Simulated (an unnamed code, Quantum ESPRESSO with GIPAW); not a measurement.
## MgO2: NMR parameters from first principles

Aim: the magnetic shielding tensor of every site in MgO2 and the field gradients at its nuclei.

Calculated with Quantum ESPRESSO with GIPAW 8.0dev (patched build); DFT, PBE, plane-wave PAW (pslibrary 1.0.0 recipes), scalar-relativistic, GIPAW; a patched development version of the program.

## Step 1: Starting point

It takes space group R-3m (No. 166, trigonal). Conventional cell: a = 3.206 Å, b = 3.206 Å, c = 10.461 Å, α = 90.00°, β = 90.00°, γ = 120.00°. Mg has 6 O at 2.10 Å nearest. O has 1 O at 1.49 Å and 3 Mg at 2.10 Å nearest. Farther neighbours and most contacts between anions are not listed.

Structure file:

```cif
data_structure
_symmetry_space_group_name_H-M 'P 1'
_symmetry_Int_Tables_number 1
_cell_length_a 3.9478
_cell_length_b 3.9478
_cell_length_c 3.9478
_cell_angle_alpha 47.910
_cell_angle_beta 47.910
_cell_angle_gamma 47.910
_cell_volume 31.03
loop_
_atom_site_label
_atom_site_type_symbol
_atom_site_fract_x
_atom_site_fract_y
_atom_site_fract_z
_atom_site_occupancy
Mg1 Mg 0.00000 0.00000 0.00000 1
O2 O 0.57115 0.57115 0.57115 1
O3 O 0.42885 0.42885 0.42885 1
```

The cell is a computed entry of the Materials Project; it need not be the form that is stable at ambient conditions.

This structure had its atoms and cell relaxed beforehand (DFT, PBE, plane-wave PAW, default files (PAW set soft_2), scalar-relativistic, the unnamed code), starting from the database entry, since shieldings follow bond lengths closely.

## Step 2: The SCF step

GIPAW is a response on top of the ground state, so the wavefunctions come first. Their errors pass straight into the induced current, hence the tight threshold. No empty states are asked for: the response is solved without them. The mesh has a spacing of 0.40 Å⁻¹ at most. The PAW files were made with ld1.x from the pslibrary 1.0.0 recipes, with GIPAW reconstruction switched on.

File scf.in:

```
&control
  calculation = 'scf'
  prefix = 'x'
  outdir = './tmp/'
  pseudo_dir = './'
/
&system
  ibrav = 0
  nat = 3
  ntyp = 2
  ecutwfc = 65
  ecutrho = 390
  nbnd = 11
/
&electrons
  conv_thr = 1.0d-10
  mixing_beta = 0.7
  electron_maxstep = 100
/
ATOMIC_SPECIES
  Mg 24.305 Mg.pbe-spnl-kjpaw_psl.1.0.0-gipaw.UPF
  O 15.999 O.pbe-n-kjpaw_psl.1.0.0-gipaw.UPF
CELL_PARAMETERS angstrom
  1.60287356 0.92541948 3.48704366
  -1.60287356 0.92541948 3.48704366
  -0.00000000 -1.85083896 3.48704366
ATOMIC_POSITIONS crystal
  Mg 0.00000000 0.00000000 0.00000000
  O 0.57115073 0.57115073 0.57115073
  O 0.42884927 0.42884927 0.42884927
K_POINTS automatic
  6 6 6 0 0 0
```

On the command line:

```
$ mpirun -np 2 pw.x -nk 2 -in scf.in > scf.out
```

The log of the run:

```text
using ibrav=0 with symmetry is DISCOURAGED, use correct ibrav instead

     bravais-lattice index     =            0
     lattice parameter (alat)  =       7.4602  a.u.
     unit-cell volume          =     209.4320 (a.u.)^3
     number of atoms/cell      =            3
     number of atomic types    =            2
     number of electrons       =        22.00
     number of Kohn-Sham states=           11
     kinetic-energy cutoff     =      65.0000  Ry
     charge density cutoff     =     390.0000  Ry
     scf convergence threshold =      1.0E-10
     mixing beta               =       0.7000
     number of iterations used =            8  plain     mixing
     Exchange-correlation= SLA-PW-PBX-PBC
                           (   1   4   3   4   0   0   0)
[...]
Mg               10.00    24.30500     Mg( 1.00)
     O                 6.00    15.99900     O ( 1.00)

     12 Sym. Ops., with inversion, found
[...]
number of k points=    32
[...]
Dense  grid:    27203 G-vectors     FFT dimensions: (  48,  48,  48)

     Smooth grid:    14865 G-vectors     FFT dimensions: (  40,  40,  40)

     Check: negative core charge=   -0.000018

     Initial potential from superposition of free atoms

     starting charge      21.9991, renormalised to      22.0000
     Starting wfcs are   13 randomized atomic wfcs

     Self-consistent Calculation

     iteration #  1     ecut=    65.00 Ry     beta= 0.70
     Davidson diagonalization with overlap
     ethr =  1.00E-02,  avg # of iterations =  1.9

     total energy              =    -224.52295871 Ry
     estimated scf accuracy    <       0.45912189 Ry

     iteration #  2     ecut=    65.00 Ry     beta= 0.70
     Davidson diagonalization with overlap
     ethr =  2.09E-03,  avg # of iterations =  4.1

     total energy              =    -224.74518084 Ry
     estimated scf accuracy    <       0.21067776 Ry

     iteration #  3     ecut=    65.00 Ry     beta= 0.70
     Davidson diagonalization with overlap
     ethr =  9.58E-04,  avg # of iterations =  2.2

     total energy              =    -224.75285755 Ry
     estimated scf accuracy    <       0.02904124 Ry

[...]
c_bands:  1 eigenvalues not converged
[...]
total energy              =    -224.79684505 Ry
[...]
iteration # 33     ecut=    65.00 Ry     beta= 0.70
     Davidson diagonalization with overlap
     ethr =  3.53E-12,  avg # of iterations =  6.0

     total energy              =    -224.79684505 Ry
     estimated scf accuracy    <          1.2E-09 Ry

     iteration # 34     ecut=    65.00 Ry     beta= 0.70
     Davidson diagonalization with overlap
     ethr =  3.53E-12,  avg # of iterations =  3.7

     End of self-consistent calculation
     [one-electron energies left out]

!    total energy              =    -224.79684505 Ry
     total all-electron energy =      -701.760894 Ry
     estimated scf accuracy    <          7.0E-11 Ry

     The total energy is the sum of the following terms:
     one-electron contribution =    -111.64062364 Ry
     hartree contribution      =      63.60276587 Ry
     xc contribution           =     -32.56727140 Ry
     ewald contribution        =    -110.06029436 Ry
     one-center paw contrib.   =     -34.13142153 Ry

     convergence has been achieved in  34 iterations
[...]
JOB DONE.
```

It converged in 34 cycles to an estimated accuracy of 7e-11 Ry, on 32 irreducible k-points.

## Step 3: Magnetic response

The job finds the current that a weak uniform field induces (applied as a long wave, q_gipaw) and the field that this current makes at each nucleus. On atoms with p or d valence electrons much of the paramagnetic part arises close to the nucleus, where the PAW partial waves rebuild the true states. pawproj makes the reconstruction use the PAW data sets' own projectors.

File nmr.in:

```
&inputgipaw
  job = 'nmr'
  prefix = 'x'
  tmp_dir = './tmp/'
  restart_mode = 'from_scratch'
  verbosity = 'low'
  q_gipaw = 0.01
  spline_ps = .true.
  conv_threshold = 1.0d-14
  use_nmr_macroscopic_shape = .true.
  pawproj(1) = .true.
  pawproj(2) = .true.
/
```

On the command line:

```
$ mpirun -np 2 gipaw.x -nk 2 -in nmr.in > nmr.out
```

The log of the run:

```text
[banner, memory and clock lines left out]
[a note of our patched build left out]

     Parallelizing q-star over 1 images

     IMPORTANT: XC functional enforced from input :
     Exchange-correlation= PBE
                           (   1   4   3   4   0   0   0)
     Any further DFT definition will be discarded
     Please, verify this is what you really want

     Check: negative core charge=   -0.000018
[...]
WARNING: some symmetry operations do not permute x, y and z, so the susceptibility and the shape term are
     wrong: all shieldings move alike (in wurtzite BN nosym gave 13 and 6 ppm more at 3 and 6 points an axis).
     Run pw.x with nosym, and raise the mesh until the susceptibility stays

     alpha_pv=    147.0605 eV

     spline_ps is .false., expect some extrapolation errors

     q-space interpolation up to    78.00 Rydberg

     GIPAW job: nmr
     NMR macroscopic correction: yes
             0.6667          0.0000          0.0000
             0.0000          0.6667          0.0000
             0.0000          0.0000          0.6667
[...]
Computing the magnetic susceptibility     isolve=0    ethr=  0.1000E-13
     Starting from scratch
     k-point #    1 of    16      pool #  1
[...]
cdiaghg: 3 of 28 basis vectors are nearly dependent and left out; further cases are not reported
[...]
cdiaghg: 3 of 30 basis vectors are nearly dependent and left out; further cases are not reported
     cdiaghg: 3 of 30 basis vectors are nearly dependent and left out; further cases are not reported
[...]
End of magnetic susceptibility calculation

     f-sum rule (1st term):
           -17.3460          0.0000         -0.0000
            -0.0000        -17.3460         -0.0000
            -0.0000         -0.0000        -17.4960

     f-sum rule (2nd term):
            -0.4972          0.0000          0.0000
            -0.0000         -0.4972         -0.0000
             0.0000          0.0000         -0.3464

     f-sum rule (should be   -17.8405):
           -17.8432          0.0000         -0.0000
            -0.0000        -17.8432         -0.0000
            -0.0000         -0.0000        -17.8423

[... susceptibilities left out ...]
     Contributions to the NMR chemical shifts: -------------------------------

     Macroscopic shape contribution in ppm:                    7.05
             5.6169         -0.0000         -0.0000
             0.0000          5.6169         -0.0000
             0.0000          0.0000          9.9114

     Core contribution in ppm:

     Atom  1  Mg  pos: (  0.000000  0.000000  0.000000)  core sigma:         412.82
     Atom  2  O   pos: (  0.000000 -0.000000  1.513474)  core sigma:         271.07
     Atom  3  O   pos: (  0.000000 -0.000000  1.136394)  core sigma:         271.07

     Bare contribution in ppm:

     Atom  1  Mg  pos: (  0.000000  0.000000  0.000000)  bare sigma:          94.96
[...]
Atom  2  O   pos: (  0.000000 -0.000000  1.513474)  bare sigma:           5.82
[...]
Atom  3  O   pos: (  0.000000 -0.000000  1.136394)  bare sigma:           5.82
[...]
Diamagnetic contribution in ppm:

     Atom  1  Mg  pos: (  0.000000  0.000000  0.000000)  dia sigma:         169.24
[...]
Atom  2  O   pos: (  0.000000 -0.000000  1.513474)  dia sigma:          16.86
[...]
Atom  3  O   pos: (  0.000000 -0.000000  1.136394)  dia sigma:          16.86
[...]
Paramagnetic contribution in ppm:

     Atom  1  Mg  pos: (  0.000000  0.000000  0.000000)  para sigma:         237.31
[...]
Atom  2  O   pos: (  0.000000 -0.000000  1.513474)  para sigma:         -26.82
[...]
Atom  3  O   pos: (  0.000000 -0.000000  1.136394)  para sigma:         -26.82
[...]
Paramagnetic US occ-occ contribution in ppm:

     Atom  1  Mg  pos: (  0.000000  0.000000  0.000000)  para_oo sigma:          -1.09
[...]
Atom  2  O   pos: (  0.000000 -0.000000  1.513474)  para_oo sigma:          -0.31
[...]
Atom  3  O   pos: (  0.000000 -0.000000  1.136394)  para_oo sigma:          -0.31
[...]
Paramagnetic US L_R Q_R contribution in ppm:

     Atom  1  Mg  pos: (  0.000000  0.000000  0.000000)  para_lq sigma:        -359.69
[...]
Atom  2  O   pos: (  0.000000 -0.000000  1.513474)  para_lq sigma:        -223.00
[...]
Atom  3  O   pos: (  0.000000 -0.000000  1.136394)  para_lq sigma:        -223.00
[...]
Total NMR chemical shifts in ppm: ---------------------------------------
     (adopting the Simpson convention for anisotropy and asymmetry)-----------

     Atom  1  Mg  pos: (  0.000000  0.000000  0.000000)  Total sigma:         560.59
           578.4492         -0.0000         -0.0000
             0.0000        578.4492          0.0000
            -0.0000          0.0000        524.8621

     Mg      1    anisotropy:    -53.59    eta:    0.0000
[...]
Atom  2  O   pos: (  0.000000 -0.000000  1.513474)  Total sigma:          50.67
           -56.8196         -0.0000          0.0000
             0.0000        -56.8196          0.0000
             0.0000         -0.0000        265.6535

     O       2    anisotropy:    322.47    eta:    0.0000
[...]
Atom  3  O   pos: (  0.000000 -0.000000  1.136394)  Total sigma:          50.67
[... its tensor is left out ...]
```

The f-sum rule is met to 0.0027 of 17.8 (0.02 %). Converged shieldings require that this miss be small, but a small miss does not prove them. gipaw.x warns that with these symmetry operations the susceptibility and the shape term are unreliable; the other terms are not touched.

From the symmetric part of each tensor, with principal values σ11 ≤ σ22 ≤ σ33: σ_iso is their mean, the span is σ33 − σ11 and the skew 3(σ_iso − σ22)/span. (gipaw.x prints an anisotropy in another convention.)

```csv
site,atom no.,atoms in cell,σ_iso (ppm),span (ppm),skew
Mg,1,1,553.5,57.9,-1.00
O,2,2,43.6,318.2,1.00
```

The printed totals hold a macroscopic shape term of 7.0 ppm, which is taken off the shieldings here and below (some reference lines add a sphere's term back, as they say). It is the term of a spherical sample, from the valence susceptibility, a rough estimate, since the susceptibility converges slowly and lacks part of the PAW terms, above all in hexagonal and trigonal cells. Differences within the crystal don't depend on it, but shieldings of different compounds can't be compared to better than a few ppm without it.

An axis of order three or more runs through Mg and O, so two principal values coincide and the skew is ±1. In this run the largest span is that of O (site symmetry 3m), with principal values -62.4, -62.4 and 255.7 ppm. On O the most shielded direction lies along its short bond to O: a field along the bond can't mix the bonding orbital with those across it, so the paramagnetic term is smallest there.

## Step 4: Field gradients

17O and 25Mg have a quadrupole moment, which couples to the field gradient and broadens the lines. The gradient is a property of the ground-state density and needs no response; it is taken from a second code that counts the whole PAW charge. C_Q = eQV_zz/h, with Q = -0.02558 barn for 17O, 0.1994 barn for 25Mg.

This step: DFT, PBE, plane-wave PAW, default files (PAW set soft_2), scalar-relativistic, field gradients (unnamed code), on the same atoms.

File input.yaml:

```yaml
crystal:
  lattice:
    - [1.6028735573, 0.9254194798, 3.4870436613]
    - [-1.6028735573, 0.9254194798, 3.4870436613]
    - [0.0, -1.8508389596, 3.4870436613]
  atoms:
    - { symbol: Mg, position: [0.0, 0.0, 0.0] }
    - { symbol: O, position: [0.5711507262, 0.5711507262, 0.5711507262] }
    - { symbol: O, position: [0.4288492738, 0.4288492738, 0.4288492738] }
kpoints:
  mp_grid: { grid: [6, 6, 6] }
scf:
  occupations: { method: fixed }
hamiltonian:
  xc: pbe
output:
  forces: false
  stress: false
  efg: { quadrupole_moments_barn: { Mg: 0.1994, O: -0.02558 } }
```

On the command line:

```
$ dft run input.yaml --threads 2 --pin off --max-ram 4096MiB --backend cpu --events-out ev --progress --plain --runs-dir out
```

The log of the run:

```text
[... set-up, SCF cycles and energies left out ...]
--- PAW observables at the nuclei: V_zz in 10²¹ V/m², potentials from the cell's mean, atoms counted from 1 ---
  atom   1  Mg V_zz =    +1.033570   η = 0.0000   by run symmetry: allowed   C_q = +4.9833 MHz
  atom   2  O  V_zz =   +29.103038   η = 0.0000   by run symmetry: allowed   C_q = -18.0009 MHz
  atom   3  O  V_zz =   +29.103038   η = 0.0000   by run symmetry: allowed   C_q = -18.0009 MHz
[the lines on potentials at the nuclei are left out]
```

The job ended after 1.4 s (2 threads; peak memory 0.26 GiB; 2.1 s of CPU time).

The same from gipaw.x, job efg, which warns that it leaves out the neighbours' augmentation charge. V_zz in 10²¹ V/m²:

```csv
site,unnamed code,gipaw.x,"η_Q, first","η_Q, second"
Mg,1.034,0.585,0.00,0.00
O,29.103,29.598,0.00,0.00
```

Among gradients over 0.05 the ratio is farthest from one on Mg, by 43 %; the first column is used below.

Among nuclei of half-integer spin the second-order effect is largest for 17O on O (spin 5/2, C_Q -18.00 MHz): at 9.4 T it moves the centre of gravity of the MAS line by -660 ppm from δ_iso, and by a quarter of that at twice the field, by δ_Q = −(3/40)(C_Q/ν0)²(1 + η²/3)[I(I+1) − 3/4]/[I²(2I−1)²] × 10⁶ ppm with ν0 = 54.3 MHz. A line so broad is out of reach of MAS and is recorded static.

## Step 5: NMR parameters by site

Covalently bonded atoms count as neighbours within 1.18 times the sum of their radii. Otherwise a cation's neighbours lie within 1.2 times its shortest bond (1.3 for large cations, each anion's radius taken off where they differ), and an anion's are the cations that count it.

```csv
site,atom no.,atoms in cell,surroundings,bonds (Å),σ_iso (ppm),C_Q (MHz),η_Q
Mg,1,1,MgO6,2.103,553.5,4.98,0.00
O,2,2,bound to OMg3,1.49 to 2.10,43.6,-18.00,0.00
```

Simulated spectrum: 17O static powder, 20 T (115.5 MHz), central transition to second order, lines broadened by 19 ppm; the axis counts ppm from the isotropic position of O, as −Δσ; rigid lattice, with dipolar and J couplings and satellite transitions left out.

offset (ppm), intensity and a bar:
```
      493       0.00 
      457       0.00 
      420       0.01 
      384       0.42 #############
      373       0.71 #####################
      350       0.41 ############
      314       0.27 ########
      277       0.22 #######
      244       0.19 ######
      207       0.17 #####
      171       0.16 #####
      137       0.15 #####
      101       0.14 ####
       64       0.14 ####
       28       0.13 ####
       -6       0.13 ####
      -42       0.13 ####
      -78       0.13 ####
     -112       0.13 ####
     -148       0.13 ####
     -185       0.13 ####
     -218       0.18 #####
     -255       0.20 ######
     -291       0.21 ######
     -328       0.22 ######
     -361       0.23 #######
     -398       0.25 #######
     -434       0.28 ########
     -468       0.32 #########
     -504       0.39 ############
     -540       0.61 ##################
     -560       1.00 ##############################
     -574       0.43 #############
     -610       0.01 
     -647       0.00 
     -680       0.00
```

Most prominent maxima (ppm: height): 373: 0.71, -560: 1.00.

Simulated spectrum: 25Mg fast MAS, 23.5 T (61.3 MHz), central transition to second order, lines broadened by 3 ppm; the axis counts ppm from the isotropic position of Mg, as −Δσ; rigid lattice, with dipolar and J couplings and satellite transitions left out.

offset (ppm), intensity and a bar:
```
      1.2       0.00 
     -2.4       0.00 
     -5.9       0.01 
     -9.5       0.02 #
    -12.9       0.36 ###########
    -15.1       1.00 ##############################
    -16.4       0.85 #########################
    -20.0       0.52 ################
    -23.4       0.43 #############
    -26.9       0.38 ###########
    -30.5       0.34 ##########
    -33.9       0.33 ##########
    -37.4       0.32 ##########
    -41.0       0.31 #########
    -44.6       0.32 ##########
    -47.9       0.33 ##########
    -51.5       0.36 ###########
    -55.1       0.41 ############
    -58.4       0.54 ################
    -60.9       0.77 #######################
    -62.0       0.64 ###################
    -65.6       0.08 ###
    -68.9       0.06 ##
    -72.5       0.06 ##
    -76.1       0.05 ##
    -79.7       0.05 #
    -83.0       0.05 #
    -86.6       0.05 #
    -90.2       0.04 #
    -93.5       0.04 #
    -97.1       0.04 #
   -100.7       0.01 
   -104.0       0.00 
   -107.6       0.00 
   -111.2       0.00 
   -114.5       0.00
```

Most prominent maxima (ppm: height): -15.1: 1.00, -60.9: 0.77.

## Step 6: What the settings change

Each row names what was changed: the structure as given shows what the relaxation did; another mesh tests the sampling of the zone; another functional shows how far the paramagnetic term hangs on the exchange-correlation form; GIPAW's default projectors test the reconstruction.

Changes of σ_iso (ppm) against the run above (PBE, cutoffs 65 and 390 Ry, mesh 6×6×6). A run is marked as doubtful where the f-sum miss passes 0.015 electrons, or that much for each three atoms in larger cells (with Tl, Pb, Hg, Bi or Sn a third of that, or a mesh spacing over 0.26 Å⁻¹), or where the susceptibility is unphysically large.

```csv
run,f-sum miss,Mg,O
structure as given,0.0028,+0.2,-4.8
mesh 3×3×3 (marked),0.22,-4.6,-8.7
mesh 4×4×4 (marked),0.046,-1.6,-16.7
LDA,0.0033,-11.4,-12.7
GIPAW's own projectors,0.0027,+2.6,-1.7
```

The largest move is -16.7 ppm, on O, from mesh 4×4×4.

## Step 7: What came out

```yaml
17o_shielding_without_shape_term: 43.6 ppm
17o_size_of_c_q: 18.00 MHz
25mg_shielding_without_shape_term: 553.5 ppm
25mg_size_of_c_q: 4.98 MHz
```

**Reading.** 17O has one site (bound to OMg3), with isotropic shielding 43.6 ppm (shape term left out) and C_Q -18.00 MHz. A shift needs a reference, δ = σ_ref − σ, fixed on measured compounds; for 17O of this kind at this level too few were at hand, or they scattered too widely about a line, so none is given. A finer mesh and a higher cutoff were not carried through on these files. The largest change with the functional is 12.7 ppm in absolute shielding; part of that drops out once each functional has its own reference line. In PBE checks against another PAW code, field gradients made this way came out 2 to 6 % larger on O (three silicas and corundum) and 10 % smaller on Al (corundum alone). This build of gipaw.x prints that it is not audited and that its numbers are no references by themselves. It also reports spline_ps as false although the input sets it; why was not traced. pw.x warned of eigenvalues not converged in some cycles of 6 ground-state runs, which then met the threshold.

[Banner, clock, file and message-heading lines were taken out of the pw.x and gipaw.x logs.]

[Logs are printed without paths, hosts, clocks, repeated set-up lines and the standing remarks that a program may print on its own settings, such as how far it seeks lower states.]

[Hosts, paths, dates, database ids (printed as entryN), source tags and the programs' standing remarks are cut or masked in the printed files.]

[Where no reference line passes its bar on scatter, no shift is given, so a measured shift of this compound may stand uncompared.]
